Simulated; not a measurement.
## Cost against accuracy in the optics of Ti2CBr2 (model structure)

Aim: to see which settings the spectrum of Ti2CBr2 (model structure) depends on, and what each costs. The cell was made here by substitution or stacking, whether or not such a phase is known.

Method: DFT, PBE, plane-wave PAW, default files, scalar-relativistic, independent-particle optical response without local fields.

### 1. The starting structure

The cell holds 5 atoms: 2 Br, 2 Ti and 1 C. Its edges and angles: a = 3.408 Å, b = 3.408 Å, c = 35.498 Å, α = 90.0°, β = 90.0°, γ = 120.0°. All Cl replaced by Br in a single layer of Ti2CCl2. Vacuum lies along c. The height across the vacuum is the one that the program set for its solve, not the one typed.

### 2. Relaxation

The structure was built or cut out here, so it is relaxed before any spectrum is computed.

This step: DFT, PBE, plane-wave PAW, default files, scalar-relativistic, relaxation.

input.yaml reads:

```yaml
crystal:
  lattice:
    - [3.4084205, 0.0, 0.0]
    - [-1.70421025, 2.95177874, 0.0]
    - [0.0, 0.0, 21.54955126]
  atoms:
    - { symbol: Br, position: [0.0, 0.0, 0.36428425] }
    - { symbol: Br, position: [0.66666667, 0.33333333, 0.63571575] }
    - { symbol: Ti, position: [0.0, 0.0, 0.55321044] }
    - { symbol: Ti, position: [0.66666667, 0.33333333, 0.44678956] }
    - { symbol: C, position: [0.33333333, 0.66666667, 0.5] }
  periodic: [true, true, false]
kpoints:
  mp_grid: { grid: [9, 9, 1] }
scf:
  occupations: { method: fermi_dirac, width: 0.05 }
hamiltonian:
  xc: pbe
  pseudopotentials: { kind: paw }
output:
  forces: true
  stress: true
relax:
  f_tol: 0.02
  max_steps: 50
  cell: {}
```

The run is started by

```
dft run input.yaml --threads 4 --pin off --max-ram 8192MiB --backend cpu --events-out ev --progress --plain --runs-dir out
```

Numbers of over 12 decimals in the logs are rounded to 6 here.

The log of the run:

```text
[...]
cell:  # Å, volume = 338.8895 Å³
    - [3.320160, 0.0, 0]
    - [-1.660080, 2.875343, 0]
    - [0, 0, 35.498454]
  atoms:
    - { symbol: Br, position: [4.810966401440585e-18, -1.295260200910554e-17, 0.221976] }
    - { symbol: Br, position: [0.666667, 0.333333, 0.385080] }
    - { symbol: Ti, position: [4.810966401440582e-18, -1.2952602009105538e-17, 0.333462] }
    - { symbol: Ti, position: [0.666667, 0.333333, 0.273594] }
    - { symbol: C, position: [0.333333, 0.666667, 0.303528] }
[key lines of the parts left out:]
SCF converged after 7 iterations
Free energy (F): -10822.165211 eV
Fermi energy:    -4.346779 eV
P = ½ c Tr σ = -0.0265 N/m
```

Elapsed: 13 s, on 4 threads of Intel Xeon Platinum 8375C at 2.90GHz (Ice Lake), shared host; peak memory 0.76 GiB; 47 s of CPU time.

With the open boundary the program solves in a cell lengthened to 35.5 Å along the normal; volumes below are of that cell.

Relaxation path:

```
step  energy less that of the first step (eV)  largest force component (eV/Å)  volume (Å³)
   1                                   0.0000                          1.8288       357.15
   2                                  -0.0190                          2.3596       348.77
   3                                  -0.2654                          0.2186       336.05
   4                                  -0.2742                          0.2735       339.36
   5                                  -0.2798                          0.0137       339.15
   6                                  -0.2799                          0.0023       338.89
  7*                                  -0.2782                          0.0022       338.89
```

Relaxation steps marked * repeat the geometry before them on a plane-wave basis chosen anew for their cell, so energy and pressure can jump there.

Forces are held to the 12 operations that the run works with; a distortion that breaks them can't arise in this run.

| cell as run | before | after | change |
| --- | --- | --- | --- |
| a (Å) | 3.408 | 3.320 | -2.6 % |
| b (Å) | 3.408 | 3.320 | -2.6 % |

The atoms that moved most (Å, along periodic axes as changes of fractional coordinates times the final cell, across vacuum about the mean position):

| atom | dx | dy | dz | length |
| --- | --- | --- | --- | --- |
| Ti3 | 0.000 | 0.000 | -0.084 | 0.084 |
| Ti4 | 0.000 | 0.000 | 0.084 | 0.084 |
| Br1 | 0.000 | 0.000 | 0.030 | 0.030 |
| Br2 | 0.000 | 0.000 | -0.030 | 0.030 |

Final coordinates:

```xyz
5
Lattice="3.3202 0.0000 0.0000 -1.6601 2.8753 0.0000 0.0000 0.0000 35.4985" Properties=species:S:1:pos:R:3
Br    0.0000    0.0000    7.8798
Br    1.6601    0.9584   13.6697
Ti    0.0000    0.0000   11.8374
Ti    1.6601    0.9584    9.7121
C     0.0000    1.9169   10.7748
```

The relaxation ends with a largest force component of 0.0022 eV/Å.

### 3. Spectrum

With the density converged, the vertical transitions are summed over the zone.

This step: DFT, PBE, plane-wave PAW, default files, scalar-relativistic, independent-particle optical response without local fields.

input.yaml reads:

```yaml
crystal:
  lattice:
    - [3.3201599595, 0.0, 0.0]
    - [-1.6600799797, 2.8753428695, 0.0]
    - [0.0, 0.0, 20.79]
  atoms:
    - { symbol: Br, position: [0.0, 0.0, 0.3607517786] }
    - { symbol: Br, position: [0.6666666667, 0.3333333333, 0.6392482214] }
    - { symbol: Ti, position: [0.0, 0.0, 0.5511123647] }
    - { symbol: Ti, position: [0.6666666667, 0.3333333333, 0.4488876353] }
    - { symbol: C, position: [0.3333333333, 0.6666666667, 0.5] }
kpoints:
  mp_grid: { grid: [12, 12, 1] }
scf:
  occupations: { method: fermi_dirac, width: 0.05 }
hamiltonian:
  xc: pbe
  pseudopotentials: { kind: paw }
output:
  optics:
    e_range: [0, 20]
    de: 0.05
    sigma: 0.05
    drude_damping: 0.1
    nscf_kmesh: { grid: [18, 18, 1] }
    bands: { spectra_wanted_up_to: 20 }
```

The log of the run:

```text
[...]
Crystal: 5 atoms, lattice volume = 198.474 Å³
Basis set: ecut = 420 eV, 3921 PW (Γ)
Bands: 26, of which v1, the nominal top of the filled ones, is band 21 counted from 1 (20 counted from 0)
[...]
k-points: 19 of 144
[...]
SCF 1 converged in 11 iterations: F = -10822.159822 eV  dr2 = 2.25e-13
[...]
SCF converged after 11 iterations
Free energy (F): -10822.159822 eV
[...]
Fermi energy:    2.016852 eV
[...]
(head of the table of spectra)
# intraband_term = drude
# n_periodic_directions = 2
# eps1_interband_at_0(xx yy zz xy xz yz) = 49.235670 49.235670 5.360360 0.000000 -0.000000 -0.000000
# eps1_interband_at_0_completed(xx yy zz) = 49.247445 49.247445 5.371499
# k_sum = mesh_cells
# eps2_relative_error = 0.0013
# drude_weight_relative_error = 0.0035
# eps1_interband_at_0_relative_error = 0.0058
# f_sum_interband_n_eff(xx yy zz) = 31.250271 31.250271 31.805280
# f_sum_interband_n_eff_momentum_only(xx yy zz) = 27.701228 27.701228 28.145312
# fermi_ev = 2.037130
# fermi_mp_grid = 18 18 1
# fermi_mp_shift = 0 0 0
# occupation_method = fermi_dirac
# smearing_width_ev = 5e-2
# drude_damping_ev = 1e-1
# drude_plasma_energy_squared_ev2(xx yy zz xy xz yz) = 3.103420 3.103420 0.000000 -0.000000 0.000000 0.000000
# drude_plasma_energy_ev(xx yy zz) = 1.761653 1.761653 0.000000
# f_sum_intraband_n_eff(xx yy zz) = 0.446713 0.446713 0.000000
# f_sum_n_eff(xx yy zz) = 31.696984 31.696984 31.805280 of n_electrons = 42.000000
```

It took 43 s on 4 threads; peak memory 1.5 GiB.

This step gave:

```
strongest absorbance peak                           : 4.502 eV
peak absorbance                                     : 27.33 %
bands summed                                        : 103
spectra valid up to                                 : 27.37 eV
program's estimate of the k-sum error in Im epsilon : 0.13 %
electrons in the f-sum                              : 31.70
```

The absorbance of the free sheet, E ∥ x or y has structure finer than the step of the table below, so its rows give means over 1 eV, whole bins alone (the curve runs from 0.3 to 20 eV). Peaks (eV: height): 0.6: 18.4, 4.5: 27.3, 5.5: 20.4, 6.8: 17.8, 7.1: 16.3, 10.9: 25.2, 12.6: 17.3.

Table of absorbance of the free sheet, E ∥ x or y by photon energy; means over each step:

```csv
photon energy (eV),"absorbance of the free sheet, E ∥ x or y (%)"
1,6.49
2,3.56
3,4.95
4,13.8
5,16.8
6,11.0
7,11.5
8,11.9
9,12.1
10,20.5
11,19.8
12,14.9
13,14.3
14,11.4
15,10.1
16,8.73
17,6.86
18,5.70
19,4.38
```

### 4. Sum at the mesh points, 17×17×1

Without k·p interpolation the sum runs over the mesh points alone, as most programs do it; it is cheaper and noisier.

Changes to input.yaml since step 3:

```diff
@@ -24,3 +24,4 @@
     drude_damping: 0.1
-    nscf_kmesh: { grid: [18, 18, 1] }
+    nscf_kmesh: { grid: [17, 17, 1] }
+    kdotp_interpolation: "off"
     bands: { spectra_wanted_up_to: 20 }
```

The log of the run:

```text
[...]
Crystal: 5 atoms, lattice volume = 198.474 Å³
Basis set: ecut = 420 eV, 3921 PW (Γ)
Bands: 26, of which v1, the nominal top of the filled ones, is band 21 counted from 1 (20 counted from 0)
[...]
k-points: 19 of 144
[...]
SCF 1 converged in 11 iterations: F = -10822.159822 eV  dr2 = 2.25e-13
[...]
SCF converged after 11 iterations
Free energy (F): -10822.159822 eV
[...]
Fermi energy:    2.016852 eV
[...]
(head of the table of spectra)
# intraband_term = drude
# n_periodic_directions = 2
[...]
# eps1_interband_at_0_completed(xx yy zz) = 73.104422 73.104422 5.371512
# k_sum = mesh_points (output.optics.kdotp_interpolation: off)
# f_sum_interband_n_eff(xx yy zz) = 31.253082 31.253082 31.804679
# f_sum_interband_n_eff_momentum_only(xx yy zz) = 27.706315 27.706315 28.146976
# fermi_ev = 2.023812
# fermi_mp_grid = 17 17 1
# fermi_mp_shift = 0 0 0
# occupation_method = fermi_dirac
# smearing_width_ev = 5e-2
# intraband_participation_number = 51.130706 of 289 mesh points
# intraband_mesh_spread = 1.120050
# drude_damping_ev = 1e-1
[...]
# drude_plasma_energy_ev(xx yy zz) = 1.353635 1.353635 0.000000
# intraband_mesh_error_estimate(xx yy zz lowest highest) = -0.374029 -0.374029 none -0.374029 -0.374029
# f_sum_intraband_n_eff(xx yy zz) = 0.263750 0.263750 0.000000
# f_sum_n_eff(xx yy zz) = 31.516831 31.516831 31.804679 of n_electrons = 42.000000
```

Elapsed: 14 s, on 4 threads; peak memory 0.92 GiB; 52 s of CPU time.

This step gave:

* spectra valid up to: 27.53 eV
* electrons in the f-sum: 31.52

The sum runs over mesh points 0.13 Å⁻¹ apart with no interpolation, so peaks are partly noise of the mesh, and the Drude plasma energy, a sum over the Fermi surface, isn't converged.

The absorbance of the free sheet has structure finer than the step of the table below, so its rows give means over 0.5 eV, whole bins alone (the curve runs from 0.3 to 20 eV). Peaks (eV: height): base run 0.60: 18.4, 4.50: 27.3, 5.45: 20.4, 6.80: 17.8, 7.10: 16.3, 10.95: 25.2, 12.55: 17.3; sum at the mesh points, 17×17×1 0.40: 27.8, 4.50: 26.7, 9.65: 27.0, 10.05: 22.8, 10.40: 27.6, 10.95: 25.8, 11.30: 21.2.

The runs together. Absorbance of the free sheet against photon energy; means over each step:

| photon energy (eV) | base run (%) | sum at the mesh points, 17×17×1 (%) |
| --- | --- | --- |
| 1.0 | 4.66 | 3.73 |
| 1.5 | 2.94 | 3.16 |
| 2.0 | 3.66 | 3.62 |
| 2.5 | 3.50 | 3.36 |
| 3.0 | 5.06 | 5.25 |
| 3.5 | 6.14 | 5.76 |
| 4.0 | 12.3 | 12.4 |
| 4.5 | 21.8 | 21.6 |
| 5.0 | 14.5 | 14.7 |
| 5.5 | 17.7 | 17.5 |
| 6.0 | 9.40 | 9.30 |
| 6.5 | 10.4 | 10.5 |
| 7.0 | 13.4 | 13.4 |
| 7.5 | 8.93 | 9.05 |
| 8.0 | 13.0 | 12.9 |
| 8.5 | 10.4 | 10.2 |
| 9.0 | 10.7 | 11.0 |
| 9.5 | 18.8 | 19.0 |
| 10.0 | 20.0 | 18.9 |
| 10.5 | 21.5 | 21.6 |
| 11.0 | 21.1 | 20.9 |
| 11.5 | 15.5 | 15.6 |
| 12.0 | 14.5 | 14.2 |
| 12.5 | 15.8 | 16.5 |
| 13.0 | 13.8 | 13.6 |
| 13.5 | 13.0 | 12.4 |
| 14.0 | 11.3 | 11.6 |
| 14.5 | 9.97 | 9.28 |
| 15.0 | 10.2 | 10.5 |
| 15.5 | 9.80 | 10.2 |
| 16.0 | 8.59 | 8.17 |
| 16.5 | 8.10 | 7.86 |
| 17.0 | 6.66 | 6.95 |
| 17.5 | 6.29 | 6.05 |
| 18.0 | 5.56 | 5.39 |
| 18.5 | 4.88 | 5.17 |
| 19.0 | 4.45 | 4.62 |
| 19.5 | 3.93 | 3.65 |

### 5. Settings drawn wide

A run with unusual but legal settings.

Changes to input.yaml since step 4:

```diff
@@ -11,2 +11,3 @@
     - { symbol: C, position: [0.3333333333, 0.6666666667, 0.5] }
+  symmetry: { detect: false }
 kpoints:
@@ -14,3 +15,4 @@
 scf:
-  occupations: { method: fermi_dirac, width: 0.05 }
+  occupations: { method: tetrahedron }
+  initial_density: { chi_scale: 0.1 }
 hamiltonian:
@@ -24,4 +26,3 @@
     drude_damping: 0.1
-    nscf_kmesh: { grid: [17, 17, 1] }
-    kdotp_interpolation: "off"
+    nscf_kmesh: { grid: [18, 18, 1] }
     bands: { spectra_wanted_up_to: 20 }
```

The log of the run:

```text
[...]
Crystal: 5 atoms, lattice volume = 198.474 Å³
Basis set: ecut = 420 eV, 3921 PW (Γ)
Bands: 26, of which v1, the nominal top of the filled ones, is band 21 counted from 1 (20 counted from 0)
[...]
k-points: 74 of 144 (time reversal used)
[...]
SCF 1 converged in 23 iterations: F = -10822.155220 eV  dr2 = 4.76e-12
[...]
SCF converged after 23 iterations
[...]
Free energy (F): -10822.155220 eV
[...]
Fermi energy:    2.017817 eV
[...]
(head of the table of spectra)
# intraband_term = absent (no smearing gave the fillings)
# f_sum_interband_n_eff(xx yy zz) = 31.381710 31.381716 31.720275
# f_sum_interband_n_eff_momentum_only(xx yy zz) = 27.832474 27.832481 28.071992
# n_electrons = 42.000000
# n_bands = 100
# n_bands_set_by = photon_energy
# valid_up_to_ev = 26.340953
# evaluated_top_ev = 87.600000
# all_electron_strengths = true
# band_completion = not_completed (unsmeared_fillings)
```

It took 81 s on 4 threads; peak memory 1.8 GiB; 5.4 min of CPU time.

### 6. One more variant

In this try the input is made faulty on purpose, to show what that does.

Changes to input.yaml since step 5:

```diff
@@ -11,3 +11,2 @@
     - { symbol: C, position: [0.3333333333, 0.6666666667, 0.5] }
-  symmetry: { detect: false }
 kpoints:
@@ -15,4 +14,4 @@
 scf:
-  occupations: { method: tetrahedron }
-  initial_density: { chi_scale: 0.1 }
+  occupations: { method: fermi_dirac, width: 0.05 }
+  max_iter: 60
 hamiltonian:
@@ -24,3 +23,3 @@
     de: 0.05
-    sigma: 0.05
+    sigma: 1.5
     drude_damping: 0.1
```

The log of the run:

```text
[...]
Crystal: 5 atoms, lattice volume = 198.474 Å³
Basis set: ecut = 420 eV, 3921 PW (Γ)
Bands: 26, of which v1, the nominal top of the filled ones, is band 21 counted from 1 (20 counted from 0)
Symmetry: 12 space group operations
[...]
k-points: 19 of 144
[...]
SCF iter   1: F=—  HF=-10822.188356 eV  |F-HF|=—  |Δ(HF+E_count)|=         —  Δρ=3.61e-3  dr2=2.05e-1  ethr=1.77e-3  ⟨swp⟩=7.8  Hψ=2603  notcnv=0
[...]
SCF iter  11: F=-10822.159822 eV  HF=-10822.159822 eV  |F-HF|=1.09e-11  |Δ(HF+E_count)|=  1.27e-11  Δρ=1.19e-8  dr2=2.25e-13  ethr=1.00e-12  ⟨swp⟩=4.3  Hψ=1413  notcnv=0
SCF 1 converged in 11 iterations: F = -10822.159822 eV  dr2 = 2.25e-13
[...]
NSCF: frozen V_eff on 37 k-points
WARN: output.optics: on 2 of the rows wanted, those up to 20.000 eV, the energy-loss function is not bounded in the bands left out, and is left empty along some axis. In full: what the bands over the 120 summed would add to eps1, eps2 and the energy-loss function is held between a lower and an upper bound (5 Lanczos steps). eps1, eps2 and their loss function (loss_summed_bands) are given on every row as the summed ba [...]
SCF converged after 11 iterations
Free energy (F): -10822.159822 eV
[...]
Internal energy: -10822.144090 eV  (E = F + TS)
E sigma→0 (E₀):  -10822.151956 eV
Entropy (-TS):   -0.015732 eV (-3.146 meV/atom)
Fermi energy:    2.016852 eV
[...]
--- Band table (eV; the first three rows and the last of 19) ---
  k-point 0: bands = [... 17 lower, -0.0601, 0.7417, 0.7417, 1.8431, 1.8431, 2.7016, 3.6798, 3.6798, ... 1 higher]
  k-point 1: bands = [... 17 lower, -0.1374, 0.1742, 0.5328, 1.8267, 2.0087, 2.7444, 3.5295, 3.6891, ... 1 higher]
  k-point 2: bands = [... 17 lower, -0.7063, -0.3524, 0.1551, 1.5651, 2.3246, 2.8141, 3.3413, 3.7149, ... 1 higher]
  k-point 18: bands = [... 17 lower, -1.5939, -1.5939, -0.4081, 2.4136, 2.7027, 2.7027, 3.9456, 4.0142, ... 1 higher]
```

It took 48 s on 4 threads; peak memory 1.5 GiB.

The run finished. A setting was moved off its sound value on purpose, so it serves as a test and not as the result.

The fault put into the input: lines several electronvolts wide (output.optics.sigma = 1.5).

The cure is to go back to the base run's input.

The strongest peak, at 4.50 eV before, now lies at 10.7 eV, at about the same cost. The lines are 1.5 eV wide here and 0.05 eV there, which moves peaks by itself.

The absorbance of the free sheet has structure finer than the step of the table below, so its rows give means over 1 eV, whole bins alone (the curve runs from 0.3 to 20 eV). Peaks (eV: height): sound run 0.6: 18.4, 4.5: 27.3, 5.5: 20.4, 6.8: 17.8, 7.1: 16.3, 10.9: 25.2, 12.6: 17.3; this run 5.2: 14.9, 10.7: 18.5.

The runs together. Absorbance of the free sheet against photon energy; means over each step:

| photon energy (eV) | sound run (%) | this run (%) |
| --- | --- | --- |
| 1 | 6.49 | 4.62 |
| 2 | 3.56 | 7.03 |
| 3 | 4.95 | 7.89 |
| 4 | 13.8 | 11.6 |
| 5 | 16.8 | 14.6 |
| 6 | 11.0 | 14.0 |
| 7 | 11.5 | 12.5 |
| 8 | 11.9 | 12.5 |
| 9 | 12.1 | 14.7 |
| 10 | 20.5 | 17.6 |
| 11 | 19.8 | 18.3 |
| 12 | 14.9 | 16.5 |
| 13 | 14.3 | 14.2 |
| 14 | 11.4 | 12.1 |
| 15 | 10.1 | 10.3 |
| 16 | 8.73 | 8.78 |
| 17 | 6.86 | 7.25 |
| 18 | 5.70 | 5.84 |
| 19 | 4.38 | 4.72 |

(Part 1 of 2 ends here.)

[Logs are printed without paths, hosts, clocks, repeated set-up lines and the standing remarks that a program may print on its own settings, such as how far it seeks lower states.]

[Hosts, paths, dates, database ids (printed as entryN), source tags and the programs' standing remarks are cut or masked in the printed files.]
